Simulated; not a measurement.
# KI (Pm-3m): converging a phonon calculation, part 2 of 2

How do the frequencies of KI (Pm-3m) move with q mesh, k mesh and cutoff?

DFT LDA, scalar-relativistic, plane waves, PAW; PAW set soft_1.

So far, highest frequency on the path or at a solved wavevector (cm⁻¹): 138 in steps 3, 4, 11 and 12. The relaxed cell has a = 4.121 Å (conventional setting).

## Step 13: Side by side

Times are for 4 threads of Intel Xeon Platinum 8488C (Sapphire Rapids), shared host. Results by setting:

| no. | k-mesh | lowest mode on the q mesh (acoustic modes at Γ apart) (cm⁻¹) | highest frequency on the path or at a solved wavevector (cm⁻¹) | time | memory (GiB) |
| --- | --- | --- | --- | --- | --- |
| 1 | 6×6×6 | 27.68 | 137.5 | 16 s | 0.58 |
| 2 | 8×8×8 | 28.1 | 137.5 | 26 s | 0.73 |
| 3 | 12×12×12 | 28.14 | 137.5 | 58 s | 1.2 |

The runs together. Table of phonon density of states by wavenumber; read off at these points; values in 1/cm⁻¹/cell:

| wavenumber (cm⁻¹) | 6×6×6 | 8×8×8 | 12×12×12 |
| --- | --- | --- | --- |
| 1.0 | 2.0e-5 | 2.0e-5 | 2.0e-5 |
| 5.0 | 3.0e-4 | 3.0e-4 | 3.0e-4 |
| 9.0 | 0.00125 | 0.00124 | 0.00124 |
| 13.0 | 0.003 | 0.00297 | 0.00298 |
| 15.0 | 0.0044 | 0.00436 | 0.00436 |
| 19.0 | 0.00791 | 0.00783 | 0.00782 |
| 23.0 | 0.0124 | 0.0122 | 0.0122 |
| 27.0 | 0.0199 | 0.0195 | 0.0195 |
| 31.0 | 0.0552 | 0.0527 | 0.0525 |
| 35.0 | 0.0613 | 0.0616 | 0.0616 |
| 37.0 | 0.0635 | 0.0639 | 0.0640 |
| 41.0 | 0.0486 | 0.0489 | 0.0489 |
| 45.0 | 0.0454 | 0.0457 | 0.0457 |
| 49.0 | 0.0459 | 0.0460 | 0.0460 |
| 53.0 | 0.0454 | 0.0454 | 0.0454 |
| 57.0 | 0.0480 | 0.0482 | 0.0482 |
| 59.0 | 0.0490 | 0.0491 | 0.0491 |
| 63.0 | 0.0568 | 0.0569 | 0.0569 |
| 67.0 | 0.103 | 0.0990 | 0.0983 |
| 69.0 | 0.178 | 0.180 | 0.180 |
| 71.0 | 0.123 | 0.126 | 0.126 |
| 75.0 | 0.0746 | 0.0745 | 0.0745 |
| 79.0 | 0.0561 | 0.0561 | 0.0561 |
| 81.0 | 0.0600 | 0.0601 | 0.0601 |
| 85.0 | 0.0614 | 0.0614 | 0.0614 |
| 89.0 | 0.0567 | 0.0568 | 0.0569 |
| 93.0 | 0.0515 | 0.0515 | 0.0515 |
| 97.0 | 0.0565 | 0.0564 | 0.0564 |
| 101.0 | 0.0649 | 0.0648 | 0.0648 |
| 103.0 | 0.0672 | 0.0671 | 0.0671 |
| 105.0 | 0.0719 | 0.0718 | 0.0718 |
| 107.0 | 0.0651 | 0.0653 | 0.0653 |
| 111.0 | 0.0432 | 0.0435 | 0.0435 |
| 115.0 | 0.0324 | 0.0325 | 0.0324 |
| 119.0 | 0.0282 | 0.0283 | 0.0282 |
| 123.0 | 0.0262 | 0.0263 | 0.0262 |
| 125.0 | 0.0254 | 0.0254 | 0.0253 |
| 129.0 | 0.0243 | 0.0243 | 0.0243 |
| 133.0 | 0.0189 | 0.0191 | 0.0194 |
| 137.0 | 0.0033 | 0.00331 | 0.00337 |

The runs together, line C_V. The C_V, 6×6×6 = 8×8×8 = 12×12×12 by temperature:

| temperature (K) | C_V, 6×6×6 = 8×8×8 = 12×12×12 (J/mol-atom/K) |
| --- | --- |
| 0 | 0 |
| 50 | 17.0 |
| 100 | 22.4 |
| 150 | 23.8 |
| 200 | 24.3 |
| 250 | 24.5 |
| 300 | 24.6 |
| 350 | 24.7 |
| 400 | 24.8 |
| 450 | 24.8 |
| 500 | 24.8 |
| 550 | 24.8 |
| 600 | 24.9 |
| 650 | 24.9 |
| 700 | 24.9 |
| 750 | 24.9 |
| 800 | 24.9 |
| 850 | 24.9 |
| 900 | 24.9 |
| 950 | 24.9 |
| 1000 | 24.9 |

## Step 14: Another cutoff, cutoff 170 eV, q mesh 2×2×2

The cutoff is set to 170 eV on a small fixed q mesh.

File input.yaml:

```yaml
crystal:
  lattice:
    - [4.1212982308, 0.0, 0.0]
    - [0.0, 4.1212982308, 0.0]
    - [0.0, 0.0, 4.1212982308]
  atoms:
    - { symbol: K, position: [0.0, 0.0, 0.0] }
    - { symbol: I, position: [0.5, 0.5, 0.5] }
kpoints:
  mp_grid: { grid: [8, 8, 8] }
hamiltonian:
  xc: lda
  pseudopotentials: { kind: paw, paw: { folder: soft_1 }, xc_functional: pbe }
scf:
  occupations: { method: fixed }
output:
  eigenvalues: true
phonons:
  method: dfpt
  qmesh: [2, 2, 2]
  temperatures: { t_max: 1000, t_step: 50 }
  qpath:
    path:
      - [[0.0, 0.0, 0.0], [0.0, 0.5, 0.0], [0.5, 0.5, 0.0], [0.0, 0.0, 0.0], [0.5, 0.5, 0.5], [0.0, 0.5, 0.0]]
      - [[0.5, 0.5, 0.5], [0.5, 0.5, 0.0]]
    npoints: 10
basis:
  ecutwfc: 170
```

Started as:

```bash
> dft run input.yaml --threads 4 --pin off --max-ram 10240MiB --backend cpu --events-out ev --progress --plain --runs-dir out
```

Run time: 8.8 s. Hardware: 4 threads of Intel Xeon Platinum 8488C (Sapphire Rapids), shared host; peak memory 0.55 GiB.

The run finished; it serves as a test, and its numbers are not taken as the result.

## Step 15: Another cutoff, cutoff 230 eV, q mesh 2×2×2

The cutoff is set to 230 eV on a small fixed q mesh.

input.yaml, as its differences from that of step 14:

```diff
@@ -27,2 +27,2 @@
 basis:
-  ecutwfc: 170
+  ecutwfc: 230
```

Elapsed: 11 s, on 4 threads; peak memory 0.57 GiB; 41 s of CPU time.

The run finished; it serves as a test, and its numbers are not taken as the result.

## Step 16: Another cutoff, cutoff 290 eV, q mesh 2×2×2

The cutoff is set to 290 eV on a small fixed q mesh.

input.yaml, as its differences from that of step 15:

```diff
@@ -27,2 +27,2 @@
 basis:
-  ecutwfc: 230
+  ecutwfc: 290
```

It took 14 s on 4 threads; peak memory 0.61 GiB.

The run finished; it serves as a test, and its numbers are not taken as the result.

## Step 17: Another cutoff, cutoff 360 eV, q mesh 2×2×2

The cutoff is set to 360 eV on a small fixed q mesh.

input.yaml, as its differences from that of step 16:

```diff
@@ -27,2 +27,2 @@
 basis:
-  ecutwfc: 290
+  ecutwfc: 360
```

It took 20 s on 4 threads; peak memory 0.64 GiB; 72 s of CPU time.

The highest optical mode at the zone centre (no LO-TO term) is 88.0 cm⁻¹, -0.1 cm⁻¹ against the base run.

## Step 18: Another cutoff, cutoff 550 eV, q mesh 2×2×2

The cutoff is set to 550 eV on a small fixed q mesh.

input.yaml, as its differences from that of step 17:

```diff
@@ -27,2 +27,2 @@
 basis:
-  ecutwfc: 360
+  ecutwfc: 550
```

The job ended after 30 s (4 threads; peak memory 0.86 GiB).

The highest optical mode at the zone centre (no LO-TO term) is 88.1 cm⁻¹, +0.0 cm⁻¹ against the base run.

## Step 19: Outcome

```
mean frequency, q mesh 2×2×2                                             : 75.4 cm⁻¹
mean frequency, q mesh 3×3×3                                             : 75.6 cm⁻¹
mean frequency, q mesh 6×6×6                                             : 75.7 cm⁻¹
highest optical mode at the zone centre (no LO-TO term), k-mesh 2×2×2    : 65.3 cm⁻¹
highest optical mode at the zone centre (no LO-TO term), k-mesh 4×4×4    : 87.3 cm⁻¹
highest optical mode at the zone centre (no LO-TO term), k-mesh 6×6×6    : 88.1 cm⁻¹
highest optical mode at the zone centre (no LO-TO term), k-mesh 8×8×8    : 88.1 cm⁻¹
highest optical mode at the zone centre (no LO-TO term), k-mesh 12×12×12 : 88.1 cm⁻¹
highest optical mode at the zone centre (no LO-TO term), cutoff 170 eV   : 133 cm⁻¹
highest optical mode at the zone centre (no LO-TO term), cutoff 230 eV   : 72.9 cm⁻¹
highest optical mode at the zone centre (no LO-TO term), cutoff 290 eV   : 90.6 cm⁻¹
highest optical mode at the zone centre (no LO-TO term), cutoff 360 eV   : 88.0 cm⁻¹
highest optical mode at the zone centre (no LO-TO term), cutoff 550 eV   : 88.1 cm⁻¹
```

**Reading.** Over the whole q mesh series, coarse runs included, the mean frequency runs from 75.4 to 75.7 cm⁻¹; from 2×2×2 on it stays within 0.3 cm⁻¹ of the finest run (6×6×6), against a tolerance of 1.0. The k mesh changes along this series too, so part of the change is its. Over the whole k mesh series, coarse runs included, the lowest mode on the q mesh (acoustic modes at Γ apart) runs from -74.2 to 28.1 cm⁻¹; from 6×6×6 on all solved modes stay within 0.5 cm⁻¹ of the finest run (12×12×12), against a tolerance of 1.4. Over the whole cutoff series, coarse runs included, the lowest mode on the q mesh (acoustic modes at Γ apart) runs from 13.1 to 54.6 cm⁻¹; from 360 eV on all solved modes stay within 0.1 cm⁻¹ of the finest run (550 eV), against a tolerance of 1.4. All runs share the cell relaxed at the base settings, which is not exactly at rest under another k mesh or cutoff. Spin-orbit coupling is left out, which can matter for the heavy elements here. The PAW files were made for PBE and serve the other functionals too. These are harmonic frequencies at zero temperature: anharmonic shifts, linewidths and thermal expansion are left out.

[Logs are printed without paths, hosts, clocks, repeated set-up lines and the standing remarks that a program may print on its own settings, such as how far it seeks lower states.]

[Hosts, paths, dates, database ids (printed as entryN), source tags and the programs' standing remarks are cut or masked in the printed files.]
